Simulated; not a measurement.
## The substitutional impurity Ti_Si in SiO2 (P3_121) at charge +1

One charge state (+1) of a substitutional impurity in SiO2 (P3_121), run in a cell of 72 host atoms with 1 Si taken out and 1 Ti put in.

Program: an electronic-structure code. Level of theory: plane-wave PAW DFT, r2SCAN; relaxation and single points of a defect supercell at fixed charge in a uniform background. Results are calculated unless marked as measured.

### Step 1. Set-up

The cell holds 72 atoms: 23 Si, 48 O and 1 Ti. Cell: a = 9.842 Å, b = 9.842 Å, c = 10.833 Å, α = 90.0°, β = 90.0°, γ = 120.0°. It derives from SiO2 (space group P3_121). Nearest the centre at fractional (0.266, 0.266, 0.500): Ti10 at 0.00 Å, O9 at 1.61 Å, O14 at 1.61 Å, O16 at 1.62 Å, O4 at 1.62 Å, Si30 at 3.06 Å, Si38 at 3.06 Å, Si12 at 3.06 Å. The cell carries charge +1.

Known beforehand: the electronic dielectric constant, (2.49, 2.49, 2.52), and the static one, (4.64, 4.64, 4.86), computed on the host (DFPT, PBEsol, on the r2SCAN cell), and a cell off the functional's own equilibrium shifts the ionic part.

The cell's shortest repeat is 9.8 Å.

The total moment is held at 1 μB.

### Step 2. Relaxing the atoms, r2SCAN

Random displacements of about 0.05 Å break the site symmetry at the start, so that the relaxation can reach a distorted minimum if there is one. Forces are taken at one point at (¼, ¼, ¼). The cell holds 1 electron fewer than the neutral one, with a uniform background that keeps it neutral on the whole. The electron count is odd, so at least one spin is unpaired; this run locks the moment at 1 μB.

Contents of qp1_M1.relax/input.yaml:

```yaml
crystal:
  lattice:
    - [9.84220413, 0.0, 0.0]
    - [-4.92110207, 8.52359881, 0.0]
    - [0.0, 0.0, 10.83306953]
  atoms:
    - { symbol: Si, position: [0.26551436, 0.26551436, 0.0] }
    - { symbol: Si, position: [0.0, 0.23448564, 0.33333333] }
    - { symbol: Si, position: [0.23448564, 0.0, 0.16666667] }
    - { symbol: O, position: [0.13451903, 0.2066065, 0.39229212] }
    - { symbol: O, position: [0.2933935, 0.42791253, 0.05895878] }
    - { symbol: O, position: [0.07208747, 0.36548097, 0.22562545] }
    - { symbol: O, position: [0.2066065, 0.13451903, 0.10770788] }
    - { symbol: O, position: [0.36548097, 0.07208747, 0.27437455] }
    - { symbol: O, position: [0.42791253, 0.2933935, 0.44104122] }
    - { symbol: Ti, position: [0.26551436, 0.26551436, 0.5] }
    - { symbol: Si, position: [0.0, 0.23448564, 0.83333333] }
    - { symbol: Si, position: [0.23448564, 0.0, 0.66666667] }
    - { symbol: O, position: [0.13451903, 0.2066065, 0.89229212] }
    - { symbol: O, position: [0.2933935, 0.42791253, 0.55895878] }
    - { symbol: O, position: [0.07208747, 0.36548097, 0.72562545] }
    - { symbol: O, position: [0.2066065, 0.13451903, 0.60770788] }
    - { symbol: O, position: [0.36548097, 0.07208747, 0.77437455] }
    - { symbol: O, position: [0.42791253, 0.2933935, 0.94104122] }
    - { symbol: Si, position: [0.26551436, 0.76551436, 0.0] }
    - { symbol: Si, position: [0.0, 0.73448564, 0.33333333] }
    - { symbol: Si, position: [0.23448564, 0.5, 0.16666667] }
    - { symbol: O, position: [0.13451903, 0.7066065, 0.39229212] }
    - { symbol: O, position: [0.2933935, 0.92791253, 0.05895878] }
    - { symbol: O, position: [0.07208747, 0.86548097, 0.22562545] }
    - { symbol: O, position: [0.2066065, 0.63451903, 0.10770788] }
    - { symbol: O, position: [0.36548097, 0.57208747, 0.27437455] }
    - { symbol: O, position: [0.42791253, 0.7933935, 0.44104122] }
    - { symbol: Si, position: [0.26551436, 0.76551436, 0.5] }
    - { symbol: Si, position: [0.0, 0.73448564, 0.83333333] }
    - { symbol: Si, position: [0.23448564, 0.5, 0.66666667] }
    - { symbol: O, position: [0.13451903, 0.7066065, 0.89229212] }
    - { symbol: O, position: [0.2933935, 0.92791253, 0.55895878] }
    - { symbol: O, position: [0.07208747, 0.86548097, 0.72562545] }
    - { symbol: O, position: [0.2066065, 0.63451903, 0.60770788] }
    - { symbol: O, position: [0.36548097, 0.57208747, 0.77437455] }
    - { symbol: O, position: [0.42791253, 0.7933935, 0.94104122] }
    - { symbol: Si, position: [0.76551436, 0.26551436, 0.0] }
    - { symbol: Si, position: [0.5, 0.23448564, 0.33333333] }
    - { symbol: Si, position: [0.73448564, 0.0, 0.16666667] }
    - { symbol: O, position: [0.63451903, 0.2066065, 0.39229212] }
    - { symbol: O, position: [0.7933935, 0.42791253, 0.05895878] }
    - { symbol: O, position: [0.57208747, 0.36548097, 0.22562545] }
    - { symbol: O, position: [0.7066065, 0.13451903, 0.10770788] }
    - { symbol: O, position: [0.86548097, 0.07208747, 0.27437455] }
    - { symbol: O, position: [0.92791253, 0.2933935, 0.44104122] }
    - { symbol: Si, position: [0.76551436, 0.26551436, 0.5] }
    - { symbol: Si, position: [0.5, 0.23448564, 0.83333333] }
    - { symbol: Si, position: [0.73448564, 0.0, 0.66666667] }
    - { symbol: O, position: [0.63451903, 0.2066065, 0.89229212] }
    - { symbol: O, position: [0.7933935, 0.42791253, 0.55895878] }
    - { symbol: O, position: [0.57208747, 0.36548097, 0.72562545] }
    - { symbol: O, position: [0.7066065, 0.13451903, 0.60770788] }
    - { symbol: O, position: [0.86548097, 0.07208747, 0.77437455] }
    - { symbol: O, position: [0.92791253, 0.2933935, 0.94104122] }
    - { symbol: Si, position: [0.76551436, 0.76551436, 0.0] }
    - { symbol: Si, position: [0.5, 0.73448564, 0.33333333] }
    - { symbol: Si, position: [0.73448564, 0.5, 0.16666667] }
    - { symbol: O, position: [0.63451903, 0.7066065, 0.39229212] }
    - { symbol: O, position: [0.7933935, 0.92791253, 0.05895878] }
    - { symbol: O, position: [0.57208747, 0.86548097, 0.22562545] }
    - { symbol: O, position: [0.7066065, 0.63451903, 0.10770788] }
    - { symbol: O, position: [0.86548097, 0.57208747, 0.27437455] }
    - { symbol: O, position: [0.92791253, 0.7933935, 0.44104122] }
    - { symbol: Si, position: [0.76551436, 0.76551436, 0.5] }
    - { symbol: Si, position: [0.5, 0.73448564, 0.83333333] }
    - { symbol: Si, position: [0.73448564, 0.5, 0.66666667] }
    - { symbol: O, position: [0.63451903, 0.7066065, 0.89229212] }
    - { symbol: O, position: [0.7933935, 0.92791253, 0.55895878] }
    - { symbol: O, position: [0.57208747, 0.86548097, 0.72562545] }
    - { symbol: O, position: [0.7066065, 0.63451903, 0.60770788] }
    - { symbol: O, position: [0.86548097, 0.57208747, 0.77437455] }
    - { symbol: O, position: [0.92791253, 0.7933935, 0.94104122] }
  host:
    repeats: [2, 2, 2]
    atoms:
      - { symbol: Si, position: [0.53102872, 0.53102872, 0.0] }
      - { symbol: Si, position: [0.0, 0.46897128, 0.66666667] }
      # ... 7 more atoms of the perfect host
total_charge: 1
basis:
  ecutwfc: 500
  xc_grid: 2
hamiltonian:
  xc: r2scan
  pseudopotentials: { kind: paw, paw: { folder: soft_1 } }
kpoints:
  mp_grid: { grid: [1, 1, 1], shift: [0.25, 0.25, 0.25] }
magnetization:
  spin_polarized: true
  initial_magnetization: 1
  spin_locking: { lock_magnetization: hard }
scf:
  occupations: { method: fixed }
  max_iter: 60
output:
  forces: true
  charged_corrections:
    epsilon: [2.49, 2.49, 2.52]
    static_epsilon: [4.64, 4.64, 4.86]
    defect_position: [0.265514, 0.265514, 0.5]
relax:
  f_tol: 0.02
  max_steps: 80
  random_displacement: { amplitude: 0.05, seed: 8163 }
checkpoint:
  write: "../qp1_M1.relax.run"
  compress: false
  write_wavefunctions: true
  write_every: 100000
```

Started as:

```bash
> dft run input.yaml --threads 8 --pin off --max-ram 22609MiB --backend cpu --events-out ev --progress --plain --runs-dir out
```

Numbers of over 12 decimals in the logs are rounded to 6 here.

Log:

```text
[... repeated set-up lines and file paths are left out, and long positions are rounded to six places ...]
Warning: This run holds its total moment fixed (magnetization.spin_locking.lock_magnetization: hard) and mixes its density by anderson or broyden (scf.mixing.algorithm, typed or taken by auto). [...]
Engine: dft, aarch64-unknown-linux-gnu
Pseudopotentials: kind: paw
Pseudopotential: Si, paw, valence charge 4, recommended cutoff 500 eV (meta_gga), soft_1/Si.paw
Pseudopotential: O, paw, valence charge 6, recommended cutoff 500 eV (meta_gga), soft_1/O.paw
Pseudopotential: Ti, paw, valence charge 12, recommended cutoff 500 eV (meta_gga), soft_1/Ti.paw
Functional definition: r2SCAN
  parameter k0 = 0.174
  parameter k1 = 0.065
  parameter a1 = 4.9479
  exchange = r2scan_x(k0 = k0, k1 = k1, a1 = a1)
  correlation = r2scan_c
Crystal: 72 atoms, lattice volume = 908.797 Å³
Basis set: ecut = 500 eV, 23025 PW (Γ), exchange–correlation on 144×144×160 points (8 copies of the dense FFT grid, shifted against one another)
Bands: 268, of which v1, the nominal top of the filled ones, is band 196 counted from 1 (195 counted from 0)
Symmetry: 1 space group operations
k-points: 1
Non-local potential: Si, projectors of the file, l = 0: 2, l = 1: 2, l = 2: 1
Non-local potential: O, projectors of the file, l = 0: 2, l = 1: 2, l = 2: 1
Non-local potential: Ti, projectors of the file, l = 0: 3, l = 1: 2, l = 2: 3, l = 3: 1
PAW form: soft (Blöchl's): semilocal exchange-correlation on the pseudo side does not see the compensation charge
PAW frozen core: Si, regenerated for the run's functional (the file was generated under x = pbe(κ = 0.804, μ = 0.219515), c = pbe(β = 0.066725))
PAW frozen core: O, regenerated for the run's functional (the file was generated under x = pbe(κ = 0.804, μ = 0.219515), c = pbe(β = 0.066725))
PAW frozen core: Ti, regenerated for the run's functional (the file was generated under x = pbe(κ = 0.804, μ = 0.219515), c = pbe(β = 0.066725))
PAW one-centre angular grid: Si, 302 points (default); XC on 160 Gauss nodes
PAW one-centre angular grid: O, 302 points (default); XC on 160 Gauss nodes
PAW one-centre angular grid: Ti, 590 points (default); XC on 160 Gauss nodes
Initial density: superposition of atomic densities (chi_scale 0.1, normalization cell, long waves kept (reshape's long-wave potential 0.37 eV rms))
Starting moments: Σ|m| = 1 μB on 72 of 72 sites
Initial wavefunctions: pseudopotential atomic-orbital guess
Functional: x = r2scan, c = r2scan; τ floored in thin density (d = 2e-4 eV/Å³)
SCF iter   1: F=—  HF=-44620.893396 eV  |F-HF|=—  |Δ(HF+E_count)|=         —  Δρ=6.80e-2 (↑6.72e-2 ↓6.80e-2)  dr2=1.62e2  dr2_τ=4.18e0  dr2_m=5.15e-1  M=1.000 μB ∫|m|=1.043 μB  β_m=1.20  ethr=3.10e-3  ⟨swp⟩=5.0  Hψ=1736  notcnv=0  defer=140
preconditioner: auto → Resta (q_TF=auto, 2.371 Å⁻¹)  ε∞=2.7  [insulator: Δε(μ)=0.203 eV  Ē_g=18.619 eV  n_scr=212 (ndim 8)  ℏωp=24.1 eV  f_vac=0.004  ε∞_Penn≈2.7]
spin=Collinear: Resta preconditioning applied to the charge; magnetization (m = ρ↑ − ρ↓) channel mixes plain (no charge-response kernel on spin).
SCF iter   2: F=—  HF=-44588.018761 eV  |F-HF|=—  |Δ(HF+E_count)|=    3.29e1  Δρ=3.51e-2 (↑3.36e-2 ↓3.51e-2)  dr2=4.23e1  dr2_τ=4.83e-1  dr2_m=4.54e-1  M=1.000 μB ∫|m|=1.186 μB  β_m=1.20  ethr=3.10e-3  ⟨swp⟩=3.0  Hψ=965  notcnv=0  defer=140  κ⁻¹=1.0e0(r=1)
SCF iter   3: F=—  HF=-44583.770638 eV  |F-HF|=—  |Δ(HF+E_count)|=    4.25e0  Δρ=1.90e-2 (↑1.77e-2 ↓1.90e-2)  dr2=7.29e0  dr2_τ=1.42e-1  dr2_m=3.44e-1  M=1.000 μB ∫|m|=1.252 μB  β_m=1.20  ethr=3.10e-3  ⟨swp⟩=3.0  Hψ=929  notcnv=0  defer=140  κ⁻¹=1.5e-1(r=2)
SCF iter   4: F=—  HF=-44584.363205 eV  |F-HF|=—  |Δ(HF+E_count)|=   5.93e-1  Δρ=1.61e-2 (↑1.21e-2 ↓1.61e-2)  dr2=3.98e0  dr2_τ=9.16e-2  dr2_m=2.95e-1  M=1.000 μB ∫|m|=1.287 μB  β_m=1.20  ethr=1.86e-3  ⟨swp⟩=2.0  Hψ=719  notcnv=0  defer=140  κ⁻¹=5.9e-2(r=3)
SCF iter   5: F=—  HF=-44584.451864 eV  |F-HF|=—  |Δ(HF+E_count)|=   8.87e-2  Δρ=1.05e-2 (↑9.61e-3 ↓1.05e-2)  dr2=1.68e0  dr2_τ=4.02e-2  dr2_m=6.48e-2  M=1.000 μB ∫|m|=1.164 μB  β_m=1.20  ethr=1.02e-3  ⟨swp⟩=2.0  Hψ=574  notcnv=0  defer=140  κ⁻¹=1.2e-2(r=4)
SCF iter   6: F=—  HF=-44584.690326 eV  |F-HF|=—  |Δ(HF+E_count)|=   2.38e-1  Δρ=8.43e-3 (↑3.63e-3 ↓8.43e-3)  dr2=1.05e0  dr2_τ=2.10e-2  dr2_m=1.22e-1  M=1.000 μB ∫|m|=1.220 μB  β_m=1.20  ethr=4.29e-4  ⟨swp⟩=4.0  Hψ=736  notcnv=0  defer=141  κ⁻¹=5.9e-3(r=5)
SCF iter   7: F=—  HF=-44584.674487 eV  |F-HF|=—  |Δ(HF+E_count)|=   1.58e-2  Δρ=2.81e-3 (↑2.47e-3 ↓2.81e-3)  dr2=1.46e-1  dr2_τ=3.37e-3  dr2_m=4.76e-3  M=1.000 μB ∫|m|=1.169 μB  β_m=1.20  ethr=2.67e-4  ⟨swp⟩=2.0  Hψ=714  notcnv=0  defer=141  κ⁻¹=2.5e-3(r=6)
SCF iter   8: F=—  HF=-44584.709913 eV  |F-HF|=—  |Δ(HF+E_count)|=   3.54e-2  Δρ=2.15e-3 (↑9.35e-4 ↓2.15e-3)  dr2=7.36e-2  dr2_τ=1.60e-3  dr2_m=9.20e-3  M=1.000 μB ∫|m|=1.176 μB  β_m=1.20  ethr=3.73e-5  ⟨swp⟩=3.0  Hψ=800  notcnv=0  defer=140  κ⁻¹=8.5e-4(r=7)
SCF iter   9: F=—  HF=-44584.713393 eV  |F-HF|=—  |Δ(HF+E_count)|=   3.48e-3  Δρ=7.87e-4 (↑6.84e-4 ↓7.87e-4)  dr2=1.50e-2  dr2_τ=3.01e-4  dr2_m=5.49e-4  M=1.000 μB ∫|m|=1.171 μB  β_m=1.20  ethr=1.88e-5  ⟨swp⟩=2.0  Hψ=408  notcnv=0  defer=141  κ⁻¹=1.5e-4(r=8)
[...]
relax step   8: F+E_penalty+E_count = -44590.03121349 eV  Δ(F+E_penalty+E_count) = -5.828e-4 eV  max|allowed force component| = 3.940e-3 eV/Å  Δτ_max = 0.0024 Å  (7 SCF iters, dr2 threshold 4.41e-6 eV, accepted)
[...]
relax step   9: F+E_penalty+E_count = -44590.03121360 eV  Δ(F+E_penalty+E_count) = -1.081e-7 eV  max|allowed force component| = 4.122e-3 eV/Å  Δτ_max = 0.0000 Å  (7 SCF iters, accepted)
NSCF: frozen V_eff on 1 k-points
the band table was solved once a step of the walk had ended and its energy, with any forces and stress, was formed, with the checks that follow a solve (2891 applications of the Hamiltonian). They found nothing against the state; [...]
iter 1 solved again at ethr=1.00e-12 eV; its pass at ethr=3.10e-3 eV (dr2=3.77e-9 eV) is discarded
SCF iter   1: F=—  HF=-44590.031214 eV  |F-HF|=—  |Δ(HF+E_count)|=         —  Δρ=4.33e-7 (↑3.01e-7 ↓4.33e-7)  dr2=3.72e-9  dr2_τ=6.03e-11  dr2_m=2.56e-10  M=1.000 μB ∫|m|=1.189 μB  β_m=1.20  ethr=1.00e-12  ⟨swp⟩=2.0  Hψ=1875  notcnv=0
SCF iter   2: F=-44590.031214 eV  HF=-44590.031214 eV  |F-HF|=3.27e-10  |Δ(HF+E_count)|=  1.46e-10  Δρ=2.36e-7 (↑2.20e-7 ↓2.36e-7)  dr2=1.50e-9  dr2_τ=2.16e-11  dr2_m=6.05e-11  M=1.000 μB ∫|m|=1.189 μB  ethr=1.00e-12  ⟨swp⟩=2.0  Hψ=897  notcnv=0
SCF 10 converged in 2 iterations: F = -44590.031214 eV  dr2 = 1.50e-9
NSCF: frozen V_eff on 1 k-points
the band table was solved once a step of the walk had ended and its energy, with any forces and stress, was formed, with the checks that follow a solve (1878 applications of the Hamiltonian). They found nothing against the state; [...]
SCF converged after 2 iterations
Stability not checked: this state was not tested for a lower state beside it, because the mixer in use, unlike msr1, does not test its closes by its own steps (another_mixer; see scf.mixing.algorithm and scf.lower_state_search)
Magnetization: 1.0000 μB (196.0000 up, 195.0000 down)
Absolute magnetization: 1.1892 μB (∫|ρ↑−ρ↓|, with the PAW one-centre terms)
Spin contamination: 0.0008 ħ² per cell (⟨S²⟩ above its minimum at these occupations)
Per-site moments (μB) at R_I (Å): [(-0.000668666, 0.665668), (-0.000801937, 0.662447), (-0.000455676, 0.665231), [... 69 left out ...]
Free energy (F): -44590.031214 eV
Harris-Foulkes:  -44590.031214 eV  (|F-HF|=3.27e-10)
Internal energy: -44590.031214 eV  (E = F + TS)
E sigma→0 (E₀):  -44590.031214 eV
Fermi energy:    2.051937 (↑ 2.003845, ↓ 2.051937) eV
--- Per-component energies (eV) ---
  E_band       = -2184.438959
  E_kinetic    = 9613.077149
  E_local      = -24766.410852  (includes V_loc(G=0)·N_el)
  E_nonlocal   = 3025.142751
  E_hartree    = 9151.614039
  E_xc         = -4769.803339
  E_vxc        = -6317.311146  (∫ρ·V_xc dr)
  E_paw        = -20930.168477  (= ΣΔE_a)
  E_vpaw       = -2438.976444  (= ΣTr[D̂ρ^β])
  E_aug_tail   = 0.013473  (compensation charges beyond the density's cutoff)
  E_vtau       = 396.798106  (kinetic-family band-sum trace: ∫τ·v_τ [+ j·A + Jᵃ·Aᵃ] dr)
  E_ewald      = -15909.951365
  E_core_change = -3.544592  (= ΣΔE_core)
  E_smearing   = -0.000000  (= −TS)
  E_closure    = 0.000000  (closes the sum)
  E_deformation_potential = 12.002794  (in the stress; not in F)
  Σ components = -44590.031214   (vs F -44590.031214, Δ=0.00e0)
--- Forces (eV/Å), atoms counted from 1 ---
  atom   1  Si     0.00050740     0.00304403     0.00009092
  atom   2  Si    -0.00079798    -0.00364303    -0.00119091
  [... 1 atom left out ...]
  atom   4  O      0.00038720    -0.00011446     0.00260688
  [... 4 atoms left out ...]
  atom   9  O      0.00075898     0.00134661     0.00036779
  atom  10  Ti    -0.00272404    -0.00145155    -0.00202071
  [... 1 atom left out ...]
  atom  12  Si    -0.00076012    -0.00076262    -0.00412313
  [... 1 atom left out ...]
  atom  14  O      0.00170222    -0.00143338    -0.00037862
  [... 1 atom left out ...]
  atom  16  O      0.00056022    -0.00034236    -0.00032772
  [... 13 atoms left out ...]
  atom  30  Si     0.00058318     0.00025267     0.00161522
  [... 1 atom left out ...]
  atom  32  O     -0.00051401    -0.00036595     0.00162405
  [... 5 atoms left out ...]
  atom  38  Si     0.00099323    -0.00318887     0.00019005
  [... 34 atoms left out ...]
  max |Σ_I F_I| component: 8.51e-4 eV/Å
--- Charged-cell corrections in eV (Makov–Payne, q = +1.000 e, ε = [4.640, 4.640, 4.860]) ---
  F (periodic)     = -44590.031214  (uncorrected; the corrections below are reported, never added to it)
  E_corr1          = +0.447975  (monopole, q²α_M/2ε̄L, of the cell on which ε is isotropic)
  F Makov-Payne    = -44589.583239  (F + E_corr1; no measured alignment; for a localised charge, not one spread in a band: unchecked)
  no potential alignment in this run, which stands beside a crystal: run the host's input off dft write-host-input, and read the two finished runs by dft place-levels (neither reads a slab, a wire or a sheet, whose cell leaves a vacuum)
--- Band table (eV) ---
  k-point 0 ↑: bands = ["-55.4065", "-30.7692", "-30.7376", "-30.7219", [... 260 left out ...] "14.8373", "14.8823", "14.9217", "14.9811"]
  k-point 0 ↓: bands = ["-55.4216", "-30.7799", "-30.7530", "-30.7387", [... 260 left out ...] "14.8450", "14.8905", "14.9308", "14.9912"]
--- Relaxed structure (9 steps of the walk, 8 accepted, 0 SCFs on fresh bases) ---
  F+E_penalty+E_count = -44590.03121360 eV   max|allowed force component| = 4.122e-3 eV/Å
  atoms:
    - { symbol: Si, position: [0.270188, 0.269866, 0.000345] }
    - { symbol: Si, position: [-0.003262, 0.231457, 0.327059] }
    [... 1 atom left out ...]
    - { symbol: O, position: [0.133566, 0.201117, 0.377909] }
    [... 4 atoms left out ...]
    - { symbol: O, position: [0.457360, 0.302200, 0.439193] }
    - { symbol: Ti, position: [0.276417, 0.276325, 0.500730] }
    [... 1 atom left out ...]
    - { symbol: Si, position: [0.233230, -0.003364, 0.673528] }
    [... 1 atom left out ...]
    - { symbol: O, position: [0.301006, 0.457067, 0.559303] }
    [... 1 atom left out ...]
    - { symbol: O, position: [0.204317, 0.135451, 0.625168] }
    [... 13 atoms left out ...]
    - { symbol: Si, position: [0.231441, 0.512604, 0.671464] }
    [... 1 atom left out ...]
    - { symbol: O, position: [0.293720, 0.936602, 0.557976] }
    [... 5 atoms left out ...]
    - { symbol: Si, position: [0.512780, 0.230583, 0.328329] }
    [... 34 atoms left out ...]
```

Run time: 5 min. Hardware: 8 threads of Arm Neoverse V2, shared host; peak memory 3.8 GiB.

Relaxation path:

| step | energy less that of the first step (eV) | largest force component (eV/Å) |
| --- | --- | --- |
| 1 | 0.0000 | 7.6743 |
| 2 | -3.5624 | 2.7131 |
| 3 | -5.2434 | 0.3113 |
| 4 | -5.2375 | 0.4295 |
| 5 | -5.3054 | 0.0964 |
| 6 | -5.3083 | 0.0764 |
| 7 | -5.3084 | 0.0838 |
| 8 | -5.3090 | 0.0039 |
| 9 | -5.3090 | 0.0041 |

Relaxation step 4 was tried and not accepted.

The atoms that moved most (Å, from the sites as typed, ahead of the random displacement, the mean shift of all atoms taken out):

| atom | dx | dy | dz | length |
| --- | --- | --- | --- | --- |
| O14 | -0.072 | 0.248 | 0.001 | 0.259 |
| O9 | 0.243 | 0.075 | -0.022 | 0.255 |
| O16 | -0.030 | 0.008 | 0.187 | 0.189 |
| O34 | -0.125 | 0.108 | 0.091 | 0.189 |
| O40 | 0.147 | -0.064 | -0.076 | 0.177 |
| O4 | 0.014 | -0.047 | -0.158 | 0.166 |
| O42 | 0.111 | -0.073 | -0.091 | 0.161 |
| Si38 | 0.142 | -0.033 | -0.057 | 0.156 |

The largest force component ends at 0.0041 eV/Å, within the tolerance of 0.02 eV/Å. The energy fell by 5.31 eV, counted from the randomly displaced start.

Neighbours of Ti10 at the end:

| atom | distance (Å) |
| --- | --- |
| O14 | 1.787 |
| O9 | 1.796 |
| O4 | 1.804 |
| O16 | 1.805 |
| Si30 | 3.171 |
| Si12 | 3.177 |
| Si2 | 3.177 |
| Si38 | 3.186 |

(Part 1 of 2 ends here.)

[Logs are printed without paths, hosts, clocks, repeated set-up lines and the standing remarks that a program may print on its own settings, such as how far it seeks lower states.]

[Hosts, paths, dates, database ids (printed as entryN), source tags and the programs' standing remarks are cut or masked in the printed files.]

[A defect's name tells the site on which it was built; relaxed atoms can leave that site.]

[For some hosts the program warned that the k-mesh of the response run may be too coarse for force constants and the static dielectric constant; such warnings are not shown here.]
